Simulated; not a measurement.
# V_Cl (0) in a 48-atom cell of SrClF (P4/nmm), part 2 of 2

How does the lattice of SrClF (P4/nmm) respond to V_Cl at charge 0, and which states lie at the filling edge? The model is a cell of 48 host atoms with 1 Cl taken out.

Plane-wave PAW DFT, LDA; relaxation and single points of a defect supercell.

So far: The starting structure; Geometry, LDA.

## 3. Single point

Level of this step: plane-wave PAW DFT, LDA; single point of a neutral defect supercell on the structure relaxed with LDA.

This run also reports how far each state near the gap is spread, and the spin density at the nuclei.

File q0_M1.point/input.yaml:

```yaml
crystal:
  checkpoint: "../q0_M1.relax_smeared.run"
  host: checkpoint
basis:
  ecutwfc: 420
  xc_grid: 2
hamiltonian:
  xc: lda
kpoints:
  mp_grid: { grid: [1, 1, 1] }
magnetization:
  spin_polarized: true
  initial_magnetization: 1
  spin_locking: { lock_magnetization: hard }
scf:
  occupations: { method: fermi_dirac, width: 0.01 }
  max_iter: 60
output:
  forces: true
  eigenvalues: true
  charged_corrections:
    epsilon: [3.08, 3.08, 3.02]
    static_epsilon: [7.75, 7.75, 7.61]
    defect_position: [0.25, 0.5, 0.321948]
  eigenstates: { localisation: true }
  populations: true
  efg: {}
  band_densities: [{ bands: [v1, v1] }, { bands: [c1, c1] }]
  write_density: true
  write_potential: true
  volumetric_format: npy
  elf: true
checkpoint:
  write: "../q0_M1.point.run"
  compress: false
  write_wavefunctions: false
  write_every: 100000
```

On the command line:

```console
$ dft run input.yaml --threads 4 --pin off --max-ram 7536MiB --backend cpu --events-out ev --progress --plain --runs-dir out
```

Numbers of over 12 decimals in the logs are rounded to 6 here.

The program printed:

```text
[...]
Warning: the atoms were moved onto the symmetric positions of the space group found under crystal.symmetry.tolerance 1.0e-5 (fractional; [...]
crystal.checkpoint: the structure is that of <dir>, a `relax` run, at its step 5: its result, under lda at a charge of 0 e; 47 atoms read, 0 with a starting moment; no density is read with it (checkpoint.read); crystal.structure_sha256 for this input is
Sr: output.efg is read without spin–orbit coupling, which moves field gradients at and beside such atoms by some per cent and up to a factor of two; PAW files take it under magnetization.noncollinear and magnetization.spin_orbit
[...]
Crystal: 47 atoms, lattice volume = 878.077 Å³
Basis set: ecut = 420 eV, 17213 PW (Γ), exchange–correlation on 108×108×192 points (8 copies of the dense FFT grid, shifted against one another)
Bands: 236, of which v1, the nominal top of the filled ones, is band 189 counted from 1 (188 counted from 0)
Symmetry: 8 space group operations
[...]
k-points: 1
[...]
Starting moments: Σ|m| = 1 μB on 47 of 47 sites
[...]
SCF iter   1: F=—  HF=-83641.415538 eV  |F-HF|=—  |Δ(HF+E_count)|=         —  Δρ=8.38e-2 (↑8.38e-2 ↓8.29e-2)  dr2=2.46e2  dr2_m=3.19e-2  M=1.000 μB ∫|m|=1.031 μB  β_m=0.30  ethr=3.10e-3  ⟨swp⟩=8.0  Hψ=2514  notcnv=0  defer=58
[...]
SCF iter  11: F=-83581.300278 eV  HF=-83581.300278 eV  |F-HF|=8.67e-8  |Δ(HF+E_count)|=   2.05e-8  Δρ=2.17e-6 (↑2.17e-6 ↓2.17e-6)  dr2=9.83e-8  dr2_m=1.19e-11  M=1.000 μB ∫|m|=1.024 μB  ethr=2.65e-11  ⟨swp⟩=26.5  Hψ=5000  notcnv=0
SCF 1 converged in 11 iterations: F = -83581.300278 eV  dr2 = 9.83e-8
[...]
SCF converged after 11 iterations
Stability checked in part: among states of this total moment the steps that led to this state did not find it unstable. No probe was made; neither looks for a lower state of another moment (fixed_total_moment; see scf.lower_state_search)
Magnetization: 1.0000 μB (189.0000 up, 188.0000 down)
Absolute magnetization: 1.0237 μB (∫|ρ↑−ρ↓|, with the PAW one-centre terms)
[...]
Per-site moments (μB) at R_I (Å): [(0.013349, 1.002439), (0.000374633, 1.004501), (0.00126177, 1.236650), [... 44 left out ...]
Free energy (F): -83581.300278 eV
[...]
Internal energy: -83581.300278 eV  (E = F + TS)
E sigma→0 (E₀):  -83581.300278 eV
Fermi energy:    9.715077 (↑ 9.916805, ↓ 7.492176) eV
[...]
--- Forces (eV/Å), atoms counted from 1 ---
  atom   1  Sr    -0.00011134    -0.00011134     0.00043512
  atom   2  Sr    -0.00000000     0.00000000    -0.00022085
  [... 8 atoms left out ...]
  atom  11  F      0.00000000     0.00032962    -0.00035278
  [... 1 atom left out ...]
  atom  13  Sr    -0.00011134     0.00011134     0.00043512
  atom  14  Sr     0.00000000     0.00000000     0.00041792
  atom  15  Cl    -0.00008700     0.00008700    -0.00000287
  [... 6 atoms left out ...]
  atom  22  F      0.00000000    -0.00032962    -0.00035278
  atom  23  F      0.00032962     0.00000000    -0.00035278
  atom  24  Sr     0.00011134    -0.00011134     0.00043512
  [... 11 atoms left out ...]
  atom  36  Sr     0.00011134     0.00011134     0.00043512
  [... 10 atoms left out ...]
  atom  47  F     -0.00032962     0.00000000    -0.00035278
  max |Σ_I F_I| component: 1.21e-5 eV/Å
--- PAW observables at the nuclei: V_zz in 10²¹ V/m², potentials from the cell's mean, atoms counted from 1 ---
  atom   1  Sr V_zz =    +1.225157   η = 0.1933   by run symmetry: allowed
            electrostatic potential = -5509.350717 V   contact ρ = 399263.851666 e/Å³   contact ρ_s (e/Å³): all electrons +1.366981, valence +1.354988
  [... 18 lines on atoms farther from the defect left out ...]
  atom  11  F  V_zz =    +0.687205   η = 0.2696   by run symmetry: allowed
[...]
atom  13  Sr V_zz =    +1.225157   η = 0.1933   by run symmetry: allowed
[...]
atom  14  Sr V_zz =    +2.288529   η = 0.0000   by run symmetry: allowed
[...]
atom  15  Cl V_zz =    -1.149335   η = 0.8406   by run symmetry: allowed
[...]
atom  22  F  V_zz =    +0.687205   η = 0.2696   by run symmetry: allowed
[...]
atom  23  F  V_zz =    +0.687205   η = 0.2696   by run symmetry: allowed
[...]
atom  24  Sr V_zz =    +1.225157   η = 0.1933   by run symmetry: allowed
[...]
atom  36  Sr V_zz =    +1.225157   η = 0.1933   by run symmetry: allowed
[...]
atom  47  F  V_zz =    +0.687205   η = 0.2696   by run symmetry: allowed
[...]
--- Band table (eV) ---
[...]
--- Löwdin populations: 47 sites ---
  site symbol       q [e]    m [muB]
     0     Sr      8.3596     0.0676
     1     Sr      8.3204     0.0024
  [... 8 atoms left out ...]
    10      F      7.7683     0.0042
  [... 1 atom left out ...]
    12     Sr      8.3596     0.0676
    13     Sr      8.4013     0.1112
    14     Cl      7.6959     0.0067
  [... 6 atoms left out ...]
    21      F      7.7683     0.0042
    22      F      7.7683     0.0042
    23     Sr      8.3596     0.0676
  [... 11 atoms left out ...]
    35     Sr      8.3596     0.0676
  [... 10 atoms left out ...]
    46      F      7.7683     0.0042
  spilling = 0.010335 (of n_electrons = 377.000000)
--- Band densities, each state counted as filled ---
  window                                       electrons  max residual (eV)  cut levels
  bands: [v1, v1]                    1.000000 + 1.000000             1.5e-4           0
  bands: [c1, c1]                    1.000000 + 1.000000             3.5e-4           0
```

It took 18 s on 4 threads of Intel Xeon Platinum 8259CL at 2.50GHz (Skylake/Cascade Lake), shared host; peak memory 1.6 GiB; 65 s of CPU time.

From eigenstates.tsv, first k-point; energies on the run's zero. The participation number counts the atoms that a state is spread over, of 47; bands count from 0.

| spin | band | energy (eV) | occupation | participation | largest share on | share |
| --- | --- | --- | --- | --- | --- | --- |
| down | 182 | 4.700 | 1.00 | 10.8 | Cl3 | 0.15 |
| down | 183 | 4.793 | 1.00 | 10.6 | Cl38 | 0.14 |
| down | 184 | 4.793 | 1.00 | 10.6 | Cl3 | 0.14 |
| down | 185 | 4.875 | 1.00 | 21.1 | Cl26 | 0.09 |
| down | 186 | 4.899 | 1.00 | 11.7 | Cl20 | 0.11 |
| down | 187 | 4.899 | 1.00 | 11.7 | Cl20 | 0.11 |
| down | 188 | 10.078 | 0.00 | 15.7 | Sr14 | 0.11 |
| down | 189 | 10.504 | 0.00 | 39.7 | Cl32 | 0.03 |
| down | 190 | 11.314 | 0.00 | 25.8 | Sr14 | 0.05 |
| down | 191 | 11.427 | 0.00 | 39.4 | Cl26 | 0.05 |
| down | 192 | 11.432 | 0.00 | 24.8 | Cl26 | 0.07 |
| up | 183 | 4.786 | 1.00 | 10.4 | Cl3 | 0.15 |
| up | 184 | 4.786 | 1.00 | 10.4 | Cl38 | 0.15 |
| up | 185 | 4.871 | 1.00 | 21.1 | Cl26 | 0.09 |
| up | 186 | 4.898 | 1.00 | 11.4 | Cl44 | 0.11 |
| up | 187 | 4.898 | 1.00 | 11.4 | Cl9 | 0.11 |
| up | 188 | 9.352 | 1.00 | 13.8 | Sr14 | 0.12 |
| up | 189 | 10.482 | 0.00 | 40.3 | Cl32 | 0.03 |
| up | 190 | 11.300 | 0.00 | 26.3 | Sr14 | 0.05 |
| up | 191 | 11.384 | 0.00 | 40.7 | Cl26 | 0.05 |
| up | 192 | 11.405 | 0.00 | 25.4 | Cl26 | 0.06 |
| up | 193 | 11.885 | 0.00 | 21.6 | Sr14 | 0.08 |

Under LDA at the zone centre alone, the highest filled state is spin up, spread over 14 of 47 atoms, and the lowest empty one, 0.73 eV above it, is spin down, spread over 16 of 47 atoms.

Valence electrons by atom (Löwdin), nearest atoms first, with the excess over far atoms of the same element, which can also hold differences between inequivalent host sites (the log counts sites from 0):

| atom | distance from the centre (Å) | electrons | excess |
| --- | --- | --- | --- |
| Sr14 | 3.00 | 8.401 | 0.081 |
| Sr13 | 3.02 | 8.360 | 0.039 |
| Sr36 | 3.03 | 8.360 | 0.039 |
| Sr1 | 3.04 | 8.360 | 0.039 |
| Sr24 | 3.04 | 8.360 | 0.039 |
| F22 | 3.11 | 7.768 | 0.002 |
| F23 | 3.11 | 7.768 | 0.002 |
| F47 | 3.12 | 7.768 | 0.002 |

The atoms' spheres hold 0.14 of the 1 μB, none over 0.02 μB.

Isotropic hyperfine couplings from the contact spin densities (Fermi contact term with core polarisation, no dipolar part), the largest:

| atom | isotope | distance from the centre (Å) | contact spin density (e/Å³) | A (MHz) |
| --- | --- | --- | --- | --- |
| F11 | 19F | 3.13 | 0.126 | 78.4 |
| F22 | 19F | 3.11 | 0.126 | 78.4 |
| F23 | 19F | 3.11 | 0.126 | 78.4 |
| F47 | 19F | 3.12 | 0.126 | 78.4 |
| F12 | 19F | 5.09 | 0.0797 | 49.7 |
| F34 | 19F | 5.10 | 0.0797 | 49.7 |
| F35 | 19F | 5.09 | 0.0797 | 49.7 |
| F46 | 19F | 5.09 | 0.0797 | 49.7 |
| Sr1 | 87Sr | 3.04 | 1.37 | -39.4 |
| Sr13 | 87Sr | 3.02 | 1.37 | -39.4 |

Spin density in the ac plane at fractional y = 0.500, through the centre, with atoms of Sr and F and Cl within 0.45 Å of it.

Ten even steps from '0' (-0.21 × 1e-2 e/Å³) to '9' (3.58 × 1e-2 e/Å³), each cell a mean:
```
0000000000000000000000
0000000000000000000000
0000000000000000000000
0000000000000000000000
0000000000000000000000
0000000000000000000000
0000000000000000000000
0000000000000000000000
0000000000000000000000
0000000000000000000000
0000000000000000000000
1100011000110000000001
3101222110320000000000
0123444432100000000000
2456777764321000000011
3578999986432100000012
3578999976431100000012
2356788764321000000011
1234666532110000000001
0112333211000000000000
0000100000000000000000
0000111100000000000000
0000132000000000000000
0000121100000000000000
```
Columns run along a (8.0 Å), rows up along c (13.6 Å). Atoms in or near the plane, at fractional coordinates: Sr at (0.25, 0.10), F at (0.00, 0.00), Sr at (0.25, 0.60), Cl at (0.25, 0.82), F at (0.00, 0.50), Sr at (0.75, 0.10), Cl at (0.75, 0.32), F at (0.50, 0.00), Sr at (0.75, 0.60), Cl at (0.75, 0.82), F at (0.50, 0.50).

Electrostatic potential energy in the ac plane at fractional y = 0.500, through the centre, with atoms of Sr and F and Cl within 0.45 Å of it. With pseudopotentials it is smooth inside the atoms' cores, unlike the true potential.

Ten even steps from '_' (-90 eV) to '@' (12 eV), each cell a mean:
```
**##@@@@@@@@@@@@@@@@****##@@@@@@@@@@@@@@@@**
@@@@@@@@@@@@@@@@@@@@@@@@@@@@@@@@@@@@@@@@@@@@
@@@@@@@@@@%%%%@@@@@@@@@@@@@@@@@@%%%%@@@@@@@@
@@@@@@%%**==++##@@@@@@@@@@@@%%**==++##@@@@@@
@@@@@@%%++====**@@@@@@@@@@@@%%++====**@@@@@@
@@@@@@@@%%##%%@@@@@@@@@@@@@@@@%%##%%@@@@@@@@
@@@@@@@@@@@@@@@@@@@@@@@@@@@@@@@@@@@@@@@@@@@@
@@@@@@@@%%%%%%@@@@@@@@@@@@@@@@%%%%%%@@@@@@@@
@@@@@@%%==::::**%%@@@@@@@@@@%%==::::**%%@@@@
@@@@@@**..____--%%@@@@@@@@@@##..____--%%@@@@
%%@@@@%%++--==##%%@@@@%%@@@@%%++--==##%%@@@@
++**@@@@@@%%@@@@@@%%++++**@@@@@@%%@@@@@@%%++
++##@@@@@@@@@@@@@@%%**++##@@@@@@@@@@@@@@@@**
@@@@@@@@@@@@@@@@@@@@@@@@@@@@@@@@@@@@@@@@@@@@
@@@@@@@@@@@@@@@@@@@@@@@@@@@@@@@@%%%%@@@@@@@@
@@@@@@@@@@@@@@@@@@@@@@@@@@@@%%**==++##@@@@@@
@@@@@@@@@@@@@@@@@@@@@@@@@@@@%%++====**@@@@@@
@@@@@@@@@@@@@@@@@@@@@@@@@@@@@@%%##%%@@@@@@@@
@@@@@@@@@@@@@@@@@@@@@@@@@@@@@@@@@@@@@@@@@@@@
@@@@@@@@%%%%%%@@@@@@@@@@@@@@@@%%%%%%@@@@@@@@
@@@@@@%%==::::**%%@@@@@@@@@@%%==::::**%%@@@@
@@@@@@**..____--%%@@@@@@@@@@##..____--%%@@@@
%%@@@@%%**--==##@@@@@@%%@@@@%%++--==##%%@@@@
++**@@@@@@%%@@@@@@%%++++**@@@@@@%%@@@@@@%%++
```
Columns run along a (8.0 Å; values clipped at the 3rd and 97th percentile), rows up along c (13.6 Å). Atoms in or near the plane, at fractional coordinates: Sr at (0.25, 0.10), F at (0.00, 0.00), Sr at (0.25, 0.60), Cl at (0.25, 0.82), F at (0.00, 0.50), Sr at (0.75, 0.10), Cl at (0.75, 0.32), F at (0.50, 0.00), Sr at (0.75, 0.60), Cl at (0.75, 0.82), F at (0.50, 0.50).

Valence density in the ac plane at fractional y = 0.500, through the centre, with atoms of Sr and F and Cl within 0.45 Å of it. It is the smooth field of the valence electrons, not physical close to the nuclei.

Ten steps, logarithmic in the rise over the least value, from '0' (0.02 × 1e0 e/Å³) to '9' (9.39 × 1e0 e/Å³), each cell a mean:
```
8731000025887310000258
3211111112332101111113
0012444321000124443210
0024656531000246565310
0024655531000246555410
0013455420000134554200
0001122100000011221000
0001333210000013332100
0014666531000146665310
1125767641111257676411
5424566533454246665334
9842222226997422222259
9741000025897310000258
3210000002332111111123
0000000000000124443210
0000000000001246565310
0000000000000246555310
0000000000000134554200
0000000000000011221000
0001333210000013332100
0014666531000146665310
1125767641111257676411
5424566533554245665335
9842222126998422222269
```
Columns run along a (8.0 Å), rows up along c (13.6 Å). Atoms in or near the plane, at fractional coordinates: Sr at (0.25, 0.10), F at (0.00, 0.00), Sr at (0.25, 0.60), Cl at (0.25, 0.82), F at (0.00, 0.50), Sr at (0.75, 0.10), Cl at (0.75, 0.32), F at (0.50, 0.00), Sr at (0.75, 0.60), Cl at (0.75, 0.82), F at (0.50, 0.50).

From the caveats of place-levels on the LDA run of this state at the zone centre alone, each cut to its opening words:

- charge 0 (1 μB): its only k-point is the zone centre, where a defect's energies can be off by tenths of an eV or more

## 4. What came out

```
charge                                                                 : 0
total moment                                                           : 1.00 μB, locked in the input
energy gained in the first finished relaxation of this state as set up : 0.68 eV, from the randomly displaced start
largest displacement from the ideal sites                              : 0.02 Å
atoms nearest to the centre                                            : Sr 3.00, Sr 3.02, Sr 3.03, Sr 3.04, Sr 3.04, F 3.11, F 3.11, F 3.12, F 3.13 Å
highest filled state at the first k-point                              : spin up, spread over 14 of 47 atoms
lowest empty state at the first k-point                                : 0.73 eV above it, spin down, spread over 16 of 47 atoms
largest contact hyperfine coupling                                     : 78 MHz (19F, F11)
```

What this shows: At charge 0 the cell relaxes by 0.68 eV from its start (a figure that depends in part on that start) in its first finished relaxation; after the last one (LDA) atoms stand up to 0.02 Å from the ideal sites; at the first k-point the highest filled state is spread over 14 of 47 atoms and the lowest empty one lies 0.73 eV above it. place-levels (LDA) holds charge 0 at 1 μB. The energy fell by 0.681 eV from the randomly displaced start; against the sites as typed, F23 ends farthest off, by 0.02 Å, once the mean shift is taken out. Keep in mind: sampling at the zone centre alone can move energies of charged and open-shell states by tenths of an eV or more in cells of this size; the images are only 8.0 Å apart; LDA makes the gap too small and tends to spread out bound carriers.

[Logs are printed without paths, hosts, clocks, repeated set-up lines and the standing remarks that a program may print on its own settings, such as how far it seeks lower states.]

[Hosts, paths, dates, database ids (printed as entryN), source tags and the programs' standing remarks are cut or masked in the printed files.]

[A defect's name tells the site on which it was built; relaxed atoms can leave that site.]

[For some hosts the program warned that the k-mesh of the response run may be too coarse for force constants and the static dielectric constant; such warnings are not shown here.]
